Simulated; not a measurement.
# H_N (+1) in a 54-atom cell of GaN (F-43m)

Aim: the structure, spin and electronic states of H_N in GaN (F-43m) with charge +1. The model is a cell of 54 host atoms with 1 N taken out and 1 H put in.

Method: plane-wave PAW DFT, r2SCAN; relaxation and single points of a defect supercell at fixed charge in a uniform background.

## (1) The structure

The cell holds 54 atoms: 27 Ga, 26 N and 1 H. Cell: a = 9.542 Å, b = 9.542 Å, c = 9.542 Å, α = 60.0°, β = 60.0°, γ = 60.0°. It derives from GaN (space group F-43m). Nearest the centre at fractional (0.417, 0.417, 0.417): H28 at 0.00 Å, Ga29 at 1.95 Å, Ga45 at 1.95 Å, Ga33 at 1.95 Å, Ga27 at 1.95 Å, N46 at 3.18 Å, N34 at 3.18 Å, N16 at 3.18 Å. The cell carries charge +1.

Structure file:

```xyz
54
Lattice="0.0000 6.7473 6.7473 6.7473 0.0000 6.7473 6.7473 6.7473 0.0000" Properties=species:S:1:pos:R:3 pbc="T T T"
Ga    0.0000    0.0000    0.0000
N     1.1245    1.1245    1.1245
Ga    2.2491    2.2491    0.0000
N     3.3736    3.3736    1.1245
Ga    4.4982    4.4982    0.0000
N     5.6227    5.6227    1.1245
Ga    2.2491    0.0000    2.2491
N     3.3736    1.1245    3.3736
Ga    4.4982    2.2491    2.2491
N     5.6227    3.3736    3.3736
Ga    6.7473    4.4982    2.2491
N     7.8718    5.6227    3.3736
Ga    4.4982    0.0000    4.4982
N     5.6227    1.1245    5.6227
Ga    6.7473    2.2491    4.4982
N     7.8718    3.3736    5.6227
Ga    8.9964    4.4982    4.4982
N    10.1209    5.6227    5.6227
Ga    0.0000    2.2491    2.2491
N     1.1245    3.3736    3.3736
Ga    2.2491    4.4982    2.2491
N     3.3736    5.6227    3.3736
Ga    4.4982    6.7473    2.2491
N     5.6227    7.8718    3.3736
Ga    2.2491    2.2491    4.4982
N     3.3736    3.3736    5.6227
Ga    4.4982    4.4982    4.4982
H     5.6227    5.6227    5.6227
Ga    6.7473    6.7473    4.4982
N     7.8718    7.8718    5.6227
Ga    4.4982    2.2491    6.7473
N     5.6227    3.3736    7.8718
Ga    6.7473    4.4982    6.7473
N     7.8718    5.6227    7.8718
Ga    8.9964    6.7473    6.7473
N    10.1209    7.8718    7.8718
Ga    0.0000    4.4982    4.4982
N     1.1245    5.6227    5.6227
Ga    2.2491    6.7473    4.4982
N     3.3736    7.8718    5.6227
Ga    4.4982    8.9964    4.4982
N     5.6227   10.1209    5.6227
Ga    2.2491    4.4982    6.7473
N     3.3736    5.6227    7.8718
Ga    4.4982    6.7473    6.7473
N     5.6227    7.8718    7.8718
Ga    6.7473    8.9964    6.7473
N     7.8718   10.1209    7.8718
Ga    4.4982    4.4982    8.9964
N     5.6227    5.6227   10.1209
Ga    6.7473    6.7473    8.9964
N     7.8718    7.8718   10.1209
Ga    8.9964    8.9964    8.9964
N    10.1209   10.1209   10.1209
```

Known beforehand: the electronic dielectric constant, 6.00, and the static one, 10.56, computed on the host (DFPT, PBEsol, on the r2SCAN cell), and a cell off the functional's own equilibrium shifts the ionic part.

The cell's shortest repeat is 9.5 Å.

Spin is on, and the cell's moment is fixed at 1 μB.

## (2) Relaxation, r2SCAN

Each atom starts 0.05 Å or so off its site in a random direction: a symmetric start keeps its symmetry, and would miss off-centre moves and Jahn–Teller distortions. Forces are taken on a 2×2×2 shifted mesh. The cell holds 1 electron fewer than the neutral one, with a uniform background that keeps it neutral on the whole. The electron count is odd, so at least one spin is unpaired; this run locks the moment at 1 μB.

qp1_M1.relax/input.yaml

```yaml
crystal:
  lattice:
    - [0.0, 2.24909694, 2.24909694]
    - [2.24909694, 0.0, 2.24909694]
    - [2.24909694, 2.24909694, 0.0]
  atoms:
    - { symbol: Ga, position: [0.0, 0.0, 0.0] }
    - { symbol: "N", position: [0.25, 0.25, 0.25] }
  supercell: [3, 3, 3]
  defects: [{ substitution: { at: 27, symbol: H } }]
total_charge: 1
basis:
  ecutwfc: 500
  xc_grid: 2
hamiltonian:
  xc: r2scan
  pseudopotentials: { kind: paw, paw: { folder: soft_1 } }
kpoints:
  mp_grid: { grid: [2, 2, 2], shift: [0.5, 0.5, 0.5] }
magnetization:
  spin_polarized: true
  initial_magnetization: 1
  spin_locking: { lock_magnetization: hard }
scf:
  occupations: { method: fixed }
  max_iter: 80
output:
  forces: true
  charged_corrections: { epsilon: 6.0, static_epsilon: 10.56 }
relax:
  f_tol: 0.02
  max_steps: 80
  random_displacement: { amplitude: 0.05, seed: 7825 }
checkpoint:
  write: "../qp1_M1.relax.run"
  compress: false
  write_wavefunctions: true
  write_every: 100000
```

Run with:

```
$ dft run input.yaml --threads 4 --pin off --max-ram 15073MiB --backend cpu --events-out ev --progress --plain --runs-dir out
```

Numbers of over 12 decimals in the logs are rounded to 6 here.

The log of the run:

```text
[... repeated set-up lines and file paths are left out, and long positions are rounded to six places ...]
Warning: This run holds its total moment fixed (magnetization.spin_locking.lock_magnetization: hard) and mixes its density by anderson or broyden (scf.mixing.algorithm, typed or taken by auto). [...]
Engine: dft, aarch64-unknown-linux-gnu
Pseudopotentials: kind: paw
Pseudopotential: Ga, paw, valence charge 13, recommended cutoff 500 eV (meta_gga), soft_1/Ga.paw
Pseudopotential: N, paw, valence charge 5, recommended cutoff 500 eV (meta_gga), soft_1/N.paw
Pseudopotential: H, paw, valence charge 1, recommended cutoff 500 eV (meta_gga), soft_1/H.paw
Functional definition: r2SCAN
  parameter k0 = 0.174
  parameter k1 = 0.065
  parameter a1 = 4.9479
  exchange = r2scan_x(k0 = k0, k1 = k1, a1 = a1)
  correlation = r2scan_c
Crystal: 54 atoms, lattice volume = 614.353 Å³
Basis set: ecut = 500 eV, 15593 PW (Γ), exchange–correlation on 144×144×144 points (8 copies of the dense FFT grid, shifted against one another)
Bands: 295, of which v1, the nominal top of the filled ones, is band 241 counted from 1 (240 counted from 0)
Symmetry: 1 space group operations
k-points: 4 of 8 (time reversal used)
Non-local potential: Ga, projectors of the file, l = 0: 2, l = 1: 2, l = 2: 3, l = 3: 1
Non-local potential: N, projectors of the file, l = 0: 2, l = 1: 2, l = 2: 1
Non-local potential: H, projectors of the file, l = 0: 2, l = 1: 1
PAW form: soft (Blöchl's): semilocal exchange-correlation on the pseudo side does not see the compensation charge
PAW frozen core: Ga, regenerated for the run's functional (the file was generated under x = pbe(κ = 0.804, μ = 0.219515), c = pbe(β = 0.066725))
PAW frozen core: N, regenerated for the run's functional (the file was generated under x = pbe(κ = 0.804, μ = 0.219515), c = pbe(β = 0.066725))
PAW one-centre angular grid: Ga, 590 points (default); XC on 160 Gauss nodes
PAW one-centre angular grid: N, 302 points (default); XC on 160 Gauss nodes
PAW one-centre angular grid: H, 302 points (default); XC on 160 Gauss nodes
Initial density: superposition of atomic densities (chi_scale 0.1, normalization cell, long waves kept (reshape's long-wave potential 0.23 eV rms))
Starting moments: Σ|m| = 1 μB on 54 of 54 sites
Initial wavefunctions: pseudopotential atomic-orbital guess
Functional: x = r2scan, c = r2scan; τ floored in thin density (d = 2e-4 eV/Å³)
SCF iter   1: F=—  HF=-112412.522212 eV  |F-HF|=—  |Δ(HF+E_count)|=         —  Δρ=6.12e-2 (↑5.83e-2 ↓6.12e-2)  dr2=6.72e1  dr2_τ=1.81e0  dr2_m=4.30e-2  M=1.000 μB ∫|m|=1.025 μB  β_m=1.20  ethr=3.10e-3  ⟨swp⟩=4.0  Hψ=6223  notcnv=0  defer=390
preconditioner: auto → Resta (q_TF=auto, 2.619 Å⁻¹)  ε∞=4.4  [insulator: Δε(μ)=0.308 eV  Ē_g=17.946 eV  n_scr=168 (ndim 8)  ℏωp=32.9 eV  f_vac=0.000  ε∞_Penn≈4.4]
spin=Collinear: Resta preconditioning applied to the charge; magnetization (m = ρ↑ − ρ↓) channel mixes plain (no charge-response kernel on spin).
SCF iter   2: F=—  HF=-112400.825561 eV  |F-HF|=—  |Δ(HF+E_count)|=    1.17e1  Δρ=3.81e-2 (↑3.81e-2 ↓3.77e-2)  dr2=2.39e1  dr2_τ=9.66e-2  dr2_m=1.76e-3  M=1.000 μB ∫|m|=1.124 μB  β_m=1.20  ethr=3.10e-3  ⟨swp⟩=2.0  Hψ=4448  notcnv=0  defer=414  κ⁻¹=1.0e0(r=1)
SCF iter   3: F=—  HF=-112398.498502 eV  |F-HF|=—  |Δ(HF+E_count)|=    2.33e0  Δρ=1.73e-2 (↑1.67e-2 ↓1.73e-2)  dr2=3.96e0  dr2_τ=2.18e-2  dr2_m=1.77e-3  M=1.000 μB ∫|m|=1.144 μB  β_m=1.20  ethr=3.10e-3  ⟨swp⟩=2.0  Hψ=3601  notcnv=0  defer=414  κ⁻¹=7.4e-2(r=2)
SCF iter   4: F=—  HF=-112398.289271 eV  |F-HF|=—  |Δ(HF+E_count)|=   2.09e-1  Δρ=9.06e-3 (↑9.06e-3 ↓8.87e-3)  dr2=1.17e0  dr2_τ=1.05e-2  dr2_m=4.72e-4  M=1.000 μB ∫|m|=1.122 μB  β_m=1.20  ethr=8.23e-4  ⟨swp⟩=2.0  Hψ=2365  notcnv=0  defer=419  κ⁻¹=1.1e-2(r=3)
SCF iter   5: F=—  HF=-112398.203247 eV  |F-HF|=—  |Δ(HF+E_count)|=   8.60e-2  Δρ=2.67e-3 (↑2.67e-3 ↓2.29e-3)  dr2=6.96e-2  dr2_τ=4.42e-4  dr2_m=6.23e-4  M=1.000 μB ∫|m|=1.113 μB  β_m=1.20  ethr=2.44e-4  ⟨swp⟩=2.0  Hψ=2622  notcnv=0  defer=418  κ⁻¹=3.3e-4(r=4)
SCF iter   6: F=—  HF=-112398.239536 eV  |F-HF|=—  |Δ(HF+E_count)|=   3.63e-2  Δρ=1.90e-3 (↑1.64e-3 ↓1.90e-3)  dr2=3.41e-2  dr2_τ=1.78e-4  dr2_m=2.61e-4  M=1.000 μB ∫|m|=1.125 μB  β_m=1.20  ethr=1.45e-5  ⟨swp⟩=2.1  Hψ=2615  notcnv=0  defer=420  κ⁻¹=3.1e-4(r=5)
SCF iter   7: F=—  HF=-112398.263257 eV  |F-HF|=—  |Δ(HF+E_count)|=   2.37e-2  Δρ=3.79e-4 (↑3.79e-4 ↓3.36e-4)  dr2=2.15e-3  dr2_τ=1.39e-5  dr2_m=5.38e-5  M=1.000 μB ∫|m|=1.133 μB  β_m=1.20  ethr=7.09e-6  ⟨swp⟩=2.0  Hψ=3898  notcnv=0  defer=420  κ⁻¹=2.2e-5(r=6)
SCF iter   8: F=—  HF=-112398.263429 eV  |F-HF|=—  |Δ(HF+E_count)|=   1.71e-4  Δρ=1.54e-4 (↑1.54e-4 ↓1.47e-4)  dr2=3.41e-4  dr2_τ=3.33e-6  dr2_m=4.48e-6  M=1.000 μB ∫|m|=1.120 μB  β_m=1.20  ethr=4.48e-7  ⟨swp⟩=2.4  Hψ=4305  notcnv=0  defer=419  κ⁻¹=6.8e-6(r=7)
SCF iter   9: F=—  HF=-112398.263992 eV  |F-HF|=—  |Δ(HF+E_count)|=   5.63e-4  Δρ=7.43e-5 (↑7.43e-5 ↓7.43e-5)  dr2=4.76e-5  dr2_τ=7.85e-7  dr2_m=1.35e-6  M=1.000 μB ∫|m|=1.120 μB  β_m=1.20  ethr=7.10e-8  ⟨swp⟩=2.0  Hψ=3879  notcnv=0  defer=420  κ⁻¹=1.5e-6(r=8)
SCF iter  10: F=—  HF=-112398.264165 eV  |F-HF|=—  |Δ(HF+E_count)|=   1.74e-4  Δρ=4.43e-5 (↑4.43e-5 ↓4.21e-5)  dr2=1.52e-5  dr2_τ=1.68e-7  dr2_m=1.37e-7  M=1.000 μB ∫|m|=1.122 μB  β_m=1.20  ethr=2.08e-9  ⟨swp⟩=4.0  Hψ=7713  notcnv=0  κ⁻¹=4.5e-7(r=8)
SCF iter  11: F=—  HF=-112398.264220 eV  |F-HF|=—  |Δ(HF+E_count)|=   5.49e-5  Δρ=2.60e-5 (↑2.43e-5 ↓2.60e-5)  dr2=6.04e-6  dr2_τ=5.08e-8  dr2_m=7.17e-8  M=1.000 μB ∫|m|=1.122 μB  β_m=1.20  ethr=2.08e-9  ⟨swp⟩=3.0  Hψ=6240  notcnv=0  κ⁻¹=7.6e-7(r=8)
SCF iter  12: F=-112398.264233 eV  HF=-112398.264233 eV  |F-HF|=1.12e-7  |Δ(HF+E_count)|=   1.27e-5  Δρ=7.70e-6 (↑7.59e-6 ↓7.70e-6)  dr2=9.15e-7  dr2_τ=6.99e-9  dr2_m=3.31e-8  M=1.000 μB ∫|m|=1.122 μB  ethr=1.25e-9  ⟨swp⟩=3.0  Hψ=6221  notcnv=0
SCF 1 converged in 12 iterations: F = -112398.264233 eV  dr2 = 9.15e-7
  greatest PAW one-centre occupation: 0.994 electrons in one spin orbital (limit 2), on the Ga atom at site 44 (counted from 0), in its partial waves of l = 2
relax step   1: F+E_penalty+E_count = -112398.26423299 eV  Δ(F+E_penalty+E_count) = +0.000e0 eV  max|allowed force component| = 1.593e0 eV/Å  Δτ_max = 0.0000 Å  (12 SCF iters, dr2 threshold 1.00e-5 eV, accepted)
[... the SCF cycles and remarks between the steps are left out from here to the last step ...]
relax step   2: F+E_penalty+E_count = -112399.45324709 eV  Δ(F+E_penalty+E_count) = -1.189e0 eV  max|allowed force component| = 8.716e-1 eV/Å  Δτ_max = 0.1491 Å  (8 SCF iters, dr2 threshold 1.00e-4 eV, accepted)
[...]
SCF iter   3: F=—  HF=-112400.033613 eV  |F-HF|=—  |Δ(HF+E_count)|=   5.71e-5  Δρ=1.28e-4 (↑1.24e-4 ↓1.28e-4)  dr2=1.48e-4  dr2_τ=4.35e-7  dr2_m=1.68e-7  M=1.000 μB ∫|m|=1.098 μB  β_m=1.20  ethr=1.04e-7  ⟨swp⟩=2.0  Hψ=3410  notcnv=0  defer=393  κ⁻¹=1.4e-1(r=2)
SCF iter   4: F=—  HF=-112400.033621 eV  |F-HF|=—  |Δ(HF+E_count)|=   7.93e-6  Δρ=2.22e-5 (↑2.10e-5 ↓2.22e-5)  dr2=1.38e-5  dr2_τ=4.67e-8  dr2_m=5.08e-8  M=1.000 μB ∫|m|=1.098 μB  β_m=1.20  ethr=3.08e-8  ⟨swp⟩=2.0  Hψ=3820  notcnv=0  defer=394  κ⁻¹=4.4e-3(r=3)
SCF iter   5: F=—  HF=-112400.033591 eV  |F-HF|=—  |Δ(HF+E_count)|=   2.94e-5  Δρ=1.36e-5 (↑1.36e-5 ↓1.27e-5)  dr2=5.04e-6  dr2_τ=1.16e-8  dr2_m=3.38e-8  M=1.000 μB ∫|m|=1.098 μB  β_m=1.20  ethr=2.86e-9  ⟨swp⟩=2.0  Hψ=3682  notcnv=0  defer=392  κ⁻¹=2.1e-3(r=4)
SCF iter   6: F=—  HF=-112400.033593 eV  |F-HF|=—  |Δ(HF+E_count)|=   1.51e-6  Δρ=7.02e-6 (↑6.43e-6 ↓7.02e-6)  dr2=1.16e-6  dr2_τ=4.56e-9  dr2_m=1.57e-8  M=1.000 μB ∫|m|=1.098 μB  β_m=1.20  ethr=1.05e-9  ⟨swp⟩=2.0  Hψ=3684  notcnv=0  defer=392  κ⁻¹=6.3e-4(r=5)
SCF iter   7: F=—  HF=-112400.033593 eV  |F-HF|=—  |Δ(HF+E_count)|=   1.52e-7  Δρ=2.54e-6 (↑2.42e-6 ↓2.54e-6)  dr2=1.64e-7  dr2_τ=6.21e-10  dr2_m=3.39e-9  M=1.000 μB ∫|m|=1.098 μB  β_m=1.20  ethr=2.41e-10  ⟨swp⟩=2.0  Hψ=3777  notcnv=0  defer=392  κ⁻¹=1.6e-4(r=6)
SCF iter   8: F=—  HF=-112400.033593 eV  |F-HF|=—  |Δ(HF+E_count)|=   5.66e-8  Δρ=1.41e-6 (↑1.32e-6 ↓1.41e-6)  dr2=4.22e-8  dr2_τ=1.83e-10  dr2_m=5.41e-10  M=1.000 μB ∫|m|=1.098 μB  β_m=1.20  ethr=2.08e-11  ⟨swp⟩=3.5  Hψ=6239  notcnv=0  κ⁻¹=3.8e-5(r=7)
SCF iter   9: F=-112400.033593 eV  HF=-112400.033593 eV  |F-HF|=2.00e-8  |Δ(HF+E_count)|=   7.35e-8  Δρ=7.41e-7 (↑7.11e-7 ↓7.41e-7)  dr2=1.08e-8  dr2_τ=5.39e-11  dr2_m=5.09e-11  M=1.000 μB ∫|m|=1.098 μB  ethr=8.77e-12  ⟨swp⟩=3.5  Hψ=6163  notcnv=0
SCF 16 converged in 9 iterations: F = -112400.033593 eV  dr2 = 1.08e-8
relax step  16: F+E_penalty+E_count = -112400.03359277 eV  Δ(F+E_penalty+E_count) = -6.236e-4 eV  max|allowed force component| = 1.067e-2 eV/Å  Δτ_max = 0.0059 Å  (9 SCF iters, accepted)
NSCF: frozen V_eff on 4 k-points
the band table was solved once a step of the walk had ended and its energy, with any forces and stress, was formed, with the checks that follow a solve (9125 applications of the Hamiltonian). They found nothing against the state; [...]
iter 1 solved again at ethr=2.25e-12 eV; its pass at ethr=3.10e-3 eV (dr2=1.08e-8 eV) is discarded
SCF iter   1: F=—  HF=-112400.033593 eV  |F-HF|=—  |Δ(HF+E_count)|=         —  Δρ=7.41e-7 (↑7.11e-7 ↓7.41e-7)  dr2=1.08e-8  dr2_τ=5.38e-11  dr2_m=5.09e-11  M=1.000 μB ∫|m|=1.098 μB  β_m=1.20  ethr=2.25e-12  ⟨swp⟩=2.9  Hψ=8577  notcnv=0
SCF iter   2: F=-112400.033593 eV  HF=-112400.033593 eV  |F-HF|=1.10e-8  |Δ(HF+E_count)|=   1.12e-8  Δρ=5.72e-7 (↑5.72e-7 ↓5.72e-7)  dr2=6.67e-9  dr2_τ=2.78e-11  dr2_m=2.77e-12  M=1.000 μB ∫|m|=1.098 μB  ethr=2.25e-12  ⟨swp⟩=2.0  Hψ=4316  notcnv=0
SCF 17 converged in 2 iterations: F = -112400.033593 eV  dr2 = 6.67e-9
NSCF: frozen V_eff on 4 k-points
the band table was solved once a step of the walk had ended and its energy, with any forces and stress, was formed, with the checks that follow a solve (7045 applications of the Hamiltonian). They found nothing against the state; [...]
SCF converged after 2 iterations
Stability not checked: this state was not tested for a lower state beside it, because the mixer in use, unlike msr1, does not test its closes by its own steps (another_mixer; see scf.mixing.algorithm and scf.lower_state_search)
Magnetization: 1.0000 μB (241.0000 up, 240.0000 down)
Absolute magnetization: 1.0999 μB (∫|ρ↑−ρ↓|, with the PAW one-centre terms)
Spin contamination: 0.0045 ħ² per cell (⟨S²⟩ above its minimum at these occupations)
Per-site moments (μB) at R_I (Å): [(4.779146911993547e-5, 0.802375), (0.00100889, 0.801091), (0.00303596, 0.800112), [... 51 left out ...]
Free energy (F): -112400.033593 eV
Harris-Foulkes:  -112400.033593 eV  (|F-HF|=1.10e-8)
Internal energy: -112400.033593 eV  (E = F + TS)
E sigma→0 (E₀):  -112400.033593 eV
Fermi energy:    10.992284 (↑ 10.992284, ↓ 9.194372) eV
--- Per-component energies (eV) ---
  E_band       = -476.186602
  E_kinetic    = 6364.609908
  E_local      = -38468.937099  (includes V_loc(G=0)·N_el)
  E_nonlocal   = -1471.403755
  E_hartree    = 24383.766643
  E_xc         = -3068.612646
  E_vxc        = -3696.520377  (∫ρ·V_xc dr)
  E_paw        = -57680.790052  (= ΣΔE_a)
  E_vpaw       = -12172.857967  (= ΣTr[D̂ρ^β])
  E_aug_tail   = 0.000435  (compensation charges beyond the density's cutoff)
  E_vtau       = 201.388766  (kinetic-family band-sum trace: ∫τ·v_τ [+ j·A + Jᵃ·Aᵃ] dr)
  E_ewald      = -42440.265578
  E_core_change = -18.401449  (= ΣΔE_core)
  E_smearing   = -0.000000  (= −TS)
  E_closure    = 0.000000  (closes the sum)
  E_deformation_potential = 17.958887  (in the stress; not in F)
  Σ components = -112400.033593   (vs F -112400.033593, Δ=0.00e0)
--- Forces (eV/Å), atoms counted from 1 ---
  atom   1  Ga     0.00053936    -0.00136958    -0.00106173
  atom   2  N     -0.00081832     0.00111175     0.00033965
  [... 9 atoms left out ...]
  atom  12  N      0.00362416    -0.00101504    -0.00242273
  [... 3 atoms left out ...]
  atom  16  N      0.00264151    -0.00023803     0.00030330
  [... 10 atoms left out ...]
  atom  27  Ga    -0.00818460    -0.00790552    -0.01069281
  atom  28  H     -0.00197432     0.00138955     0.00169181
  atom  29  Ga     0.00313944     0.00867670    -0.00728012
  atom  30  N      0.00146863     0.00189160    -0.00057368
  [... 2 atoms left out ...]
  atom  33  Ga     0.00390770    -0.00798332     0.00865988
  atom  34  N      0.00074876     0.00046076    -0.00042084
  [... 10 atoms left out ...]
  atom  45  Ga    -0.00796872     0.00533834     0.00517434
  atom  46  N     -0.00193937     0.00015876     0.00116029
  [... 8 atoms left out ...]
  max |Σ_I F_I| component: 1.58e-3 eV/Å
--- Charged-cell corrections in eV (Makov–Payne, q = +1.000 e, ε = 10.560) ---
  F (periodic)     = -112400.033593  (uncorrected; the corrections below are reported, never added to it)
  E_corr1          = +0.231646  (monopole, q²α_M/2εL)
  F Makov-Payne    = -112399.801947  (F + E_corr1; no measured alignment; for a localised charge, not one spread in a band: unchecked)
  no potential alignment in this run, which stands beside a crystal: run the host's input off dft write-host-input, and read the two finished runs by dft place-levels (neither reads a slab, a wire or a sheet, whose cell leaves a vacuum)
--- Band table (eV; the first three rows and the last of 8) ---
  k-point 0 ↑: bands = ["-7.3723", "-6.9308", "-6.7926", "-6.7407", [... 287 left out ...] "18.6921", "18.8558", "19.3023", "19.3757"]
  k-point 1 ↑: bands = ["-7.1927", "-7.0489", "-6.9026", "-6.8276", [... 287 left out ...] "18.4072", "18.9073", "18.9666", "19.0897"]
  [... further k-points left out ...]
--- Relaxed structure (16 steps of the walk, 15 accepted, 0 SCFs on fresh bases) ---
  F+E_penalty+E_count = -112400.03359277 eV   max|allowed force component| = 1.067e-2 eV/Å
  atoms:
    - { symbol: Ga, position: [0.000657, -0.000555, -0.001193] }
    - { symbol: N, position: [0.083831, 0.083159, 0.082517] }
    [... 9 atoms left out ...]
    - { symbol: N, position: [0.079097, 0.418542, 0.751190] }
    [... 3 atoms left out ...]
    - { symbol: N, position: [0.079095, 0.751854, 0.417869] }
    [... 10 atoms left out ...]
    - { symbol: Ga, position: [0.343083, 0.324013, 0.323304] }
    - { symbol: H, position: [0.364677, 0.468896, 0.468231] }
    - { symbol: Ga, position: [0.323153, 0.336237, 0.684114] }
    - { symbol: N, position: [0.417866, 0.418548, 0.751146] }
    [... 2 atoms left out ...]
    - { symbol: Ga, position: [0.323169, 0.684751, 0.335570] }
    - { symbol: N, position: [0.417870, 0.751837, 0.417852] }
    [... 10 atoms left out ...]
    - { symbol: Ga, position: [0.676349, 0.324010, 0.323341] }
    - { symbol: N, position: [0.746407, 0.414429, 0.413780] }
    [... 8 atoms left out ...]
```

It took 33 min on 4 threads of Arm Neoverse V1, shared host; peak memory 6 GiB; 2.1 h of CPU time.

Relaxation path:

```
step  energy less that of the first step (eV)  largest force component (eV/Å)
   1                                   0.0000                          1.5932
   2                                  -1.1890                          0.8716
   3                                  -1.5323                          0.0837
   4                                  -1.5368                          0.0519
   5                                  -1.5386                          0.0431
   6                                  -1.5406                          0.0197
   7                                  -1.5406                          0.0192
   8                                  -1.5411                          0.0184
   9                                  -1.5429                          0.0595
  10                                  -1.5646                          0.2609
  11                                  -1.6765                          0.3488
  12                                  -1.7501                          0.1629
  13                                  -1.7351                          0.3295
  14                                  -1.7658                          0.1060
  15                                  -1.7687                          0.0454
  16                                  -1.7694                          0.0107
```

Relaxation step 13 was tried and not accepted.

The atoms that moved most (Å, from the sites as typed, ahead of the random displacement, the mean shift of all atoms taken out):

```
atom      dx      dy      dz  length
 H28   0.694  -0.001  -0.001   0.694
Ga29   0.131   0.051  -0.051   0.150
Ga33   0.131  -0.051   0.051   0.149
Ga27  -0.137   0.000   0.001   0.137
Ga45  -0.137   0.000   0.000   0.137
 N10  -0.041   0.042   0.042   0.072
 N46  -0.041  -0.041  -0.042   0.072
Ga43  -0.051  -0.011   0.011   0.053
```

The largest force component ends at 0.0107 eV/Å, within the tolerance of 0.02 eV/Å. The energy fell by 1.77 eV, counted from the randomly displaced start.

Neighbours of H28 at the end:

```
atom  distance (Å)
Ga33         1.755
Ga29         1.755
Ga27         2.519
Ga45         2.521
 N12         2.757
 N16         2.757
 N30         2.758
 N34         2.758
```

(Continued in part 2 of 2.)

[Logs are printed without paths, hosts, clocks, repeated set-up lines and the standing remarks that a program may print on its own settings, such as how far it seeks lower states.]

[Hosts, paths, dates, database ids (printed as entryN), source tags and the programs' standing remarks are cut or masked in the printed files.]

[A defect's name tells the site on which it was built; relaxed atoms can leave that site.]

[For some hosts the program warned that the k-mesh of the response run may be too coarse for force constants and the static dielectric constant; such warnings are not shown here.]
